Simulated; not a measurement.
**VClO: which magnetic order is lowest**

Does VClO prefer parallel or opposed moments?

Calculated with an electronic-structure code; PBE with U = 3.2 eV on V d; plane-wave spin-polarised DFT, collinear, PAW, self-consistent single point; PAW set soft_1.

**1. The structure**

The structure is orthorhombic, space group Pmmn (No. 59). The conventional cell has a = 3.300 Å, b = 3.780 Å, c = 7.910 Å, α = 90.00°, β = 90.00°, γ = 90.00°. Nearest to V lie 4 O at 1.97 to 2.08 Å and 2 Cl at 2.36 Å. Nearest to Cl lie 2 V at 2.36 Å. O has 4 V at 1.97 to 2.08 Å nearest. Farther neighbours and most contacts between anions are not listed.

Coordinates:

```cif
data_structure
_symmetry_space_group_name_H-M 'P 1'
_symmetry_Int_Tables_number 1
_cell_length_a 3.3000
_cell_length_b 3.7800
_cell_length_c 7.9100
_cell_angle_alpha 90.000
_cell_angle_beta 90.000
_cell_angle_gamma 90.000
_cell_volume 98.67
loop_
_atom_site_label
_atom_site_type_symbol
_atom_site_fract_x
_atom_site_fract_y
_atom_site_fract_z
_atom_site_occupancy
V1 V 0.00000 0.50000 0.11480 1
V2 V 0.50000 0.00000 0.88520 1
Cl3 Cl 0.50000 0.50000 0.32790 1
Cl4 Cl 0.00000 0.00000 0.67210 1
O5 O 0.50000 0.50000 0.95420 1
O6 O 0.00000 0.00000 0.04580 1
```

**2. Run 1 (ferro ++)**

The first start has every moment pointing the same way.

File input.yaml:

```yaml
crystal:
  lattice:
    - [3.3, 0.0, 0.0]
    - [0.0, 3.78, 0.0]
    - [0.0, 0.0, 7.91]
  atoms:
    - { symbol: V, position: [0.0, 0.5, 0.1148], spin: 2.0 }
    - { symbol: V, position: [0.5, 0.0, 0.8852], spin: 2.0 }
    - { symbol: Cl, position: [0.5, 0.5, 0.3279] }
    - { symbol: Cl, position: [0.0, 0.0, 0.6721] }
    - { symbol: O, position: [0.5, 0.5, 0.9542] }
    - { symbol: O, position: [0.0, 0.0, 0.0458] }
magnetization:
  spin_polarized: true
kpoints:
  mp_grid: { grid: [8, 6, 4] }
hamiltonian:
  xc: pbe
  hubbard:
    sites: [{ species: V, l: d, u_eff: 3.2 }]
    projectors: ortho-atomic
  pseudopotentials: { kind: paw, paw: { folder: soft_1 } }
scf:
  occupations: { method: fermi_dirac, width: 0.05 }
checkpoint:
  write: ground.run
  compress: false
  write_wavefunctions: false
  write_every: 100000
output:
  write_density: true
  write_potential: true
  elf: true
  volumetric_format: npy
```

Run with:

```bash
> dft run input.yaml --threads 8 --pin off --max-ram 15360MiB --backend cpu --events-out ev --progress --plain --runs-dir out
```

Numbers of over 12 decimals in the logs are rounded to 6 here.

Output:

```text
Engine: dft, aarch64-unknown-linux-gnu
Pseudopotentials: kind: paw
Pseudopotential: V, paw, valence charge 13, recommended cutoff 420 eV (normal), soft_1/V.paw
Pseudopotential: Cl, paw, valence charge 7, recommended cutoff 420 eV (normal), soft_1/Cl.paw
Pseudopotential: O, paw, valence charge 6, recommended cutoff 420 eV (normal), soft_1/O.paw
Functional definition: PBE
  parameter kappa = 0.804
  parameter beta = 0.066725
  exchange = pbe_x(kappa = kappa, mu = beta*pi^2/3)
  correlation = pbe_c(beta = beta)
Crystal: 6 atoms, lattice volume = 98.669 Å³
Basis set: ecut = 420 eV, 1957 PW (Γ)
Bands: 34, of which v1, the nominal top of the filled ones, is band 26 counted from 1 (25 counted from 0)
Symmetry: 8 space group operations
Space group: Pmmn (ITA 59), of the structure as read, at distance tolerance 4.6e-5 Å
Magnetic group: BNS 59.405 (UNI 503), of the structure as read, at distance tolerance 4.6e-5 Å
k-points: 60 of 192
Non-local potential: V, projectors of the file, l = 0: 3, l = 1: 2, l = 2: 3, l = 3: 1
Non-local potential: Cl, projectors of the file, l = 0: 2, l = 1: 2, l = 2: 1
Non-local potential: O, projectors of the file, l = 0: 2, l = 1: 2, l = 2: 1
PAW form: soft (Blöchl's): semilocal exchange-correlation on the pseudo side does not see the compensation charge
PAW one-centre angular grid: V, 590 points (default); XC on 64 Gauss nodes
PAW one-centre angular grid: Cl, 110 points (default); XC on 64 Gauss nodes
PAW one-centre angular grid: O, 110 points (default); XC on 64 Gauss nodes
Initial density: superposition of atomic densities (chi_scale 0.1, normalization cell, long waves kept (reshape's long-wave potential 0.52 eV rms))
Starting moments: Σ|m| = 4 μB on 2 of 6 sites
Initial wavefunctions: pseudopotential atomic-orbital guess
Functional: x = pbe(κ = 0.804, μ = 0.219515), c = pbe(β = 0.066725)
SCF iter   1: F=—  HF=-9127.758927 eV  |F-HF|=—  |Δ(HF+E_count)|=         —  Δρ=1.56e-1 (↑1.56e-1 ↓7.36e-2)  dr2=1.43e2  dr2_m=1.85e0  M=4.171 μB ∫|m|=7.158 μB  β_m=1.00  ethr=3.10e-3  ⟨swp⟩=6.8  Hψ=17304  notcnv=0
preconditioner: auto → Kerker (q_TF=auto, 2.452 Å⁻¹)  [metal: Δε(μ)=0.014 eV  Ē_g=8.089 eV  σ=0.050 eV  W_gap=0.07  n_scr=22 (ndim 8)  ℏωp=22.4 eV  f_vac=0.067  D(μ)=1.94/eV (n_scr^D=10)]
spin=Collinear: Kerker preconditioning applied to the charge; magnetization (m = ρ↑ − ρ↓) channel mixes plain (no charge-response kernel on spin).
SCF iter   2: F=—  HF=-9120.333333 eV  |F-HF|=—  |Δ(HF+E_count)|=    7.43e0  Δρ=4.03e-2 (↑4.03e-2 ↓2.81e-2)  dr2=8.07e0  dr2_m=5.07e-1  M=4.000 μB ∫|m|=5.393 μB  β_m=0.30  ethr=3.10e-3  ⟨swp⟩=3.6  Hψ=10391  notcnv=0  defer=133
SCF iter   3: F=—  HF=-9120.183730 eV  |F-HF|=—  |Δ(HF+E_count)|=   1.50e-1  Δρ=2.79e-2 (↑2.79e-2 ↓2.04e-2)  dr2=5.19e0  dr2_m=2.77e-1  M=4.000 μB ∫|m|=5.317 μB  β_m=0.30  ethr=3.10e-3  ⟨swp⟩=2.2  Hψ=6675  notcnv=0  defer=189
SCF iter   4: F=—  HF=-9119.822174 eV  |F-HF|=—  |Δ(HF+E_count)|=   3.62e-1  Δρ=1.96e-2 (↑1.96e-2 ↓1.71e-2)  dr2=1.67e0  dr2_m=1.82e-1  M=4.000 μB ∫|m|=5.118 μB  β_m=0.30  ethr=3.10e-3  ⟨swp⟩=2.9  Hψ=6993  notcnv=0  defer=189
SCF iter   5: F=—  HF=-9119.793271 eV  |F-HF|=—  |Δ(HF+E_count)|=   2.89e-2  Δρ=2.20e-2 (↑2.20e-2 ↓1.36e-2)  dr2=5.21e-1  dr2_m=2.15e-1  M=4.000 μB ∫|m|=4.765 μB  β_m=0.30  ethr=3.10e-3  ⟨swp⟩=3.4  Hψ=7380  notcnv=0  defer=192
SCF iter   6: F=—  HF=-9119.994193 eV  |F-HF|=—  |Δ(HF+E_count)|=   2.01e-1  Δρ=1.78e-2 (↑1.78e-2 ↓1.20e-2)  dr2=1.96e-1  dr2_m=1.53e-1  M=4.000 μB ∫|m|=4.658 μB  β_m=0.30  ethr=1.00e-3  ⟨swp⟩=2.7  Hψ=6471  notcnv=0  defer=192
SCF iter   7: F=—  HF=-9120.249725 eV  |F-HF|=—  |Δ(HF+E_count)|=   2.56e-1  Δρ=1.24e-2 (↑9.41e-3 ↓1.24e-2)  dr2=6.01e-2  dr2_m=9.63e-2  M=4.000 μB ∫|m|=4.574 μB  β_m=0.30  ethr=3.78e-4  ⟨swp⟩=2.5  Hψ=7953  notcnv=0  defer=159
Mixer restart at iter 7: flushing history
spin-set hold released at iteration 7 (site moments contracting): the magnetisation degrees of freedom join the quasi-Newton model from the next iteration; the mixer history was flushed
SCF iter   8: F=—  HF=-9120.437654 eV  |F-HF|=—  |Δ(HF+E_count)|=   1.88e-1  Δρ=9.08e-3 (↑9.08e-3 ↓8.90e-3)  dr2=1.62e-2  dr2_m=6.95e-2  M=4.000 μB ∫|m|=4.466 μB  β_m=0.64  ethr=1.16e-4  ⟨swp⟩=2.3  Hψ=5123  notcnv=0  defer=159
SCF iter   9: F=—  HF=-9120.746673 eV  |F-HF|=—  |Δ(HF+E_count)|=   3.09e-1  Δρ=5.23e-3 (↑3.39e-3 ↓5.23e-3)  dr2=4.73e-2  dr2_m=2.45e-3  M=4.000 μB ∫|m|=4.223 μB  β_m=0.58  ethr=3.12e-5  ⟨swp⟩=3.2  Hψ=9039  notcnv=0  defer=159
[...]
SCF 1 converged in 17 iterations: F = -9120.744347 eV  dr2 = 3.62e-8
  greatest PAW one-centre occupation: 1.000 electrons in one spin orbital (limit 2), on the V atom at site 1 (counted from 0), in its partial waves of l = 0
Symmetry: 4 space group operations
k-points: 72 of 192
Initial density: read from a saved state, or passed on in memory by an earlier SCF of this step, an earlier step, the calling program or the single point that the run made first
Starting moments: Σ|m| = 4 μB on 2 of 6 sites; this step starts from the density that it was given
Initial wavefunctions: those read from a saved state, or passed on in memory by an earlier step or the calling program
iter 1 solved again at ethr=6.81e-11 eV; its pass at ethr=1.92e-6 eV (dr2=3.54e-8 eV) is discarded
SCF iter   1: F=—  HF=-9120.744347 eV  |F-HF|=—  |Δ(HF+E_count)|=         —  Δρ=3.11e-6 (↑3.11e-6 ↓2.08e-6)  dr2=3.52e-8  dr2_m=9.69e-10  M=4.000 μB ∫|m|=4.151 μB  ethr=6.81e-11  ⟨swp⟩=1.0  Hψ=23911  notcnv=0
preconditioner: auto → Resta (q_TF=auto, 2.452 Å⁻¹)  ε∞=6.1  [insulator: Δε(μ)=1.632 eV  Ē_g=9.886 eV  σ=0.050 eV  W_gap=1.00  n_scr=22 (ndim 8)  ℏωp=22.4 eV  f_vac=0.117  D(μ)=0.00/eV (n_scr^D=0)  ε∞_Penn≈6.1]
spin=Collinear: Resta preconditioning applied to the charge; magnetization (m = ρ↑ − ρ↓) channel mixes plain (no charge-response kernel on spin).
SCF iter   2: F=—  HF=-9120.744349 eV  |F-HF|=—  |Δ(HF+E_count)|=   1.98e-6  Δρ=4.08e-5 (↑4.08e-5 ↓3.43e-5)  dr2=9.37e-6  dr2_m=5.22e-8  M=4.000 μB ∫|m|=4.151 μB  ethr=1.92e-6  ⟨swp⟩=1.0  Hψ=16058  notcnv=0
SCF iter   3: F=—  HF=-9120.744347 eV  |F-HF|=—  |Δ(HF+E_count)|=   2.00e-6  Δρ=3.71e-6 (↑3.71e-6 ↓3.65e-6)  dr2=9.59e-8  dr2_m=1.86e-9  M=4.000 μB ∫|m|=4.151 μB  ethr=1.92e-10  ⟨swp⟩=2.0  Hψ=11982  notcnv=0
SCF iter   4: F=-9120.744347 eV  HF=-9120.744347 eV  |F-HF|=2.31e-10  |Δ(HF+E_count)|=   3.15e-8  Δρ=3.25e-7 (↑3.25e-7 ↓2.64e-7)  dr2=3.39e-10  dr2_m=6.01e-12  M=4.000 μB ∫|m|=4.151 μB  ethr=1.92e-10  ⟨swp⟩=1.0  Hψ=10368  notcnv=0
an SCF along what the orbitals of the run's state read of its open shells (or to have them read: on a GPU, or by another smearing), with 4 of the crystal's symmetry operations given up (72 k-points in place of 60), reached no lower state that the run goes on to. This is no proof of a minimum
k-points: 60 of 192 (time reversal used)
iter 1 solved again at ethr=6.81e-11 eV; its pass at ethr=1.92e-6 eV (dr2=3.54e-8 eV) is discarded
SCF iter   1: F=—  HF=-9120.744347 eV  |F-HF|=—  |Δ(HF+E_count)|=         —  Δρ=3.11e-6 (↑3.11e-6 ↓2.08e-6)  dr2=3.52e-8  dr2_m=9.69e-10  M=4.000 μB ∫|m|=4.151 μB  ethr=6.81e-11  ⟨swp⟩=1.0  Hψ=19894  notcnv=0
spin=Collinear: Resta preconditioning applied to the charge; magnetization (m = ρ↑ − ρ↓) channel mixes plain (no charge-response kernel on spin).
SCF iter   2: F=—  HF=-9120.744348 eV  |F-HF|=—  |Δ(HF+E_count)|=   1.54e-6  Δρ=3.96e-5 (↑3.96e-5 ↓3.36e-5)  dr2=9.00e-6  dr2_m=3.83e-8  M=4.000 μB ∫|m|=4.151 μB  ethr=1.92e-6  ⟨swp⟩=1.0  Hψ=13365  notcnv=0
SCF iter   3: F=—  HF=-9120.744347 eV  |F-HF|=—  |Δ(HF+E_count)|=   1.57e-6  Δρ=4.87e-6 (↑4.87e-6 ↓4.06e-6)  dr2=9.04e-8  dr2_m=2.44e-9  M=4.000 μB ∫|m|=4.151 μB  ethr=1.92e-10  ⟨swp⟩=2.0  Hψ=10070  notcnv=0
SCF iter   4: F=-9120.744347 eV  HF=-9120.744347 eV  |F-HF|=3.93e-10  |Δ(HF+E_count)|=   3.71e-8  Δρ=4.32e-7 (↑4.32e-7 ↓3.65e-7)  dr2=5.39e-10  dr2_m=8.39e-12  M=4.000 μB ∫|m|=4.151 μB  ethr=1.92e-10  ⟨swp⟩=1.0  Hψ=8640  notcnv=0
an SCF along what the orbitals of the run's state read of its open shells (or to have them read: on a GPU, or by another smearing), with 4 of the crystal's symmetry operations given up, reached no lower state that the run goes on to. This is no proof of a minimum
SCF converged after 17 iterations
Magnetization: 4.0000 μB (28.0000 up, 24.0000 down)
Absolute magnetization: 4.1529 μB (∫|ρ↑−ρ↓|, with the PAW one-centre terms)
Spin contamination: 0.0217 ħ² per cell (⟨S²⟩ above its minimum at these occupations)
Per-site moments (μB) at R_I (Å): [(1.531393, 0.811482), (1.531393, 0.811482), (-0.00749086, 0.972995), (-0.00749086, 0.972995), (-0.00790099, 0.811482), (-0.00790099, 0.811482)]
Free energy (F): -9120.744347 eV
Harris-Foulkes:  -9120.744347 eV  (|F-HF|=9.16e-9)
Internal energy: -9120.744347 eV  (E = F + TS)
E sigma→0 (E₀):  -9120.744347 eV
Entropy (-TS):   -0.000000 eV (-0.000 meV/atom)
Fermi energy:    7.165010 eV
--- Per-component energies (eV) ---
  E_band       = -597.600746
  E_kinetic    = 1234.707893
  E_local      = -6642.433802  (includes V_loc(G=0)·N_el)
  E_nonlocal   = 329.231542
  E_hartree    = 2852.717006
  E_xc         = -587.897291
  E_vxc        = -706.108314  (∫ρ·V_xc dr)
  E_hubbard    = 3.364556  (on-site DFT+U / exact-exchange correction)
  E_vhub       = -3.732411  (the Hubbard potential's part of the band-sum identity)
  E_paw        = -3894.569769  (= ΣΔE_a)
  E_vpaw       = -514.695754  (= ΣTr[D̂ρ^β])
  E_aug_tail   = 0.003868  (compensation charges beyond the density's cutoff)
  E_ewald      = -2415.868349
  E_smearing   = -0.000000  (= −TS)
  E_closure    = 0.000000  (closes the sum)
  Σ components = -9120.744347   (vs F -9120.744347, Δ=0.00e0)
--- Band table (eV; the first three rows and the last of 120) ---
  k-point 0 ↑: bands = [... 22 lower, 4.3179, 4.4261, 4.6869, 4.8739, 5.1326, 5.7762, 9.0094, 9.2972, ... 4 higher]
  k-point 1 ↑: bands = [... 22 lower, 4.3180, 4.4216, 4.7262, 4.8277, 5.1326, 5.7718, 8.9764, 9.3314, ... 4 higher]
  k-point 2 ↑: bands = [... 22 lower, 4.3180, 4.4164, 4.7483, 4.7727, 5.1325, 5.7681, 8.9488, 9.3603, ... 4 higher]
  k-point 59 ↓: bands = [... 22 lower, 4.1288, 4.1288, 9.1437, 9.1437, 10.6654, 10.6654, 10.9737, 10.9737, ... 4 higher]
Occupation matrices written to <dir>
```

Run time: 27 s. Hardware: 8 threads of Arm Neoverse V2, shared host; peak memory 1.6 GiB.

Site moment by atom:

| atom | site moment (μB) |
| --- | --- |
| V1 | 1.53 |
| V2 | 1.53 |
| Cl3 | -0.01 |
| Cl4 | -0.01 |
| O5 | -0.01 |
| O6 | -0.01 |

The run ends ferromagnetic, with moments up to 1.53 μB.

Spin density in the ac plane at fractional y = 0.000, with atoms of V and Cl and O within 0.2 Å of it.

Ten even steps from '_' (0.0 e/Å³) to '@' (2.3 e/Å³), each cell a mean:
```
______________..----..____________
____________..==****==..__________
__________::==##@@@@##==::________
____________..--****--..__________
______________..----..____________
________________....______________
__________________________________
__________________________________
__________________________________
__________________________________
__________________________________
__________________________________
__________________________________
__________________________________
__________________________________
__________________________________
__________________________________
__________________________________
__________________________________
__________________________________
__________________________________
__________________________________
__________________________________
________________....______________
```
Columns run along a (3.3 Å), rows up along c (7.9 Å). Atoms in or near the plane, at fractional coordinates: V at (0.50, 0.89), Cl at (0.00, 0.67), O at (0.00, 0.05).

Valence density in the ac plane at fractional y = 0.000, with atoms of V and Cl and O within 0.2 Å of it. It is the smooth field of the valence electrons, not physical close to the nuclei.

Ten steps, logarithmic in the rise over the least value, from '_' (0 e/Å³) to '@' (16 e/Å³), each cell a mean:
```
++++==------==++****++==------==++
::::::::--==##%%@@@@%%##==--::::::
......::--++##@@@@@@@@##++--::....
..::::::::==**%%%%%%%%**==::::::::
------::::--==++****++==--::::----
========--::::::----::::::--======
==++++++==--::........::--==++++++
--==++++==--::........::--==++++==
====++++==--....____....--==++++==
++====--::::..________..::::--====
----::::....____________....::::--
........____________________......
__________________________________
__________________________________
__________________________________
__________________________________
__________________________________
__________________________________
__________________________________
::::....____________________....::
====--::....____________....::--==
####**==--::..________..::--==**##
%%%%##++--::............::--++##%%
####**++--::::::::::::::::--++**##
```
Columns run along a (3.3 Å), rows up along c (7.9 Å). Atoms in or near the plane, at fractional coordinates: V at (0.50, 0.89), Cl at (0.00, 0.67), O at (0.00, 0.05).

ELF in the ac plane at fractional y = 0.000, with atoms of V and Cl and O within 0.2 Å of it. It is the smooth field of the valence electrons, not physical close to the nuclei.

Ten even steps from '0' (0.00) to '9' (0.88), each cell a mean:
```
88863126886213688
55321357887531235
11102577777752011
33211357887531123
87752125775212577
89998422332248999
56899852112589986
23799973113799973
56899862002689986
99999751001579999
99987520000257899
87753100000013577
22100000000000012
00000000000000000
00000000000000000
00000000000000000
00000000000000000
00000000000000000
32100000000000012
76542000000002456
99875310000135789
78998520000258998
35898621111268985
67998312442138997
```
Columns run along a (3.3 Å), rows up along c (7.9 Å). Atoms in or near the plane, at fractional coordinates: V at (0.50, 0.89), Cl at (0.00, 0.67), O at (0.00, 0.05).

(Part 1 of 2 ends here.)

[Logs and program files are shortened in this print: banners, set-up blocks, solver, clock and traceback lines can be left out without a mark of their own.]

[Logs are printed without paths, hosts, clocks, repeated set-up lines and the standing remarks that a program may print on its own settings, such as how far it seeks lower states.]

[Hosts, paths, dates, database ids (printed as entryN), source tags and the programs' standing remarks are cut or masked in the printed files.]

[Where a cell is said to come from a database of computed structures, the database is the Materials Project.]
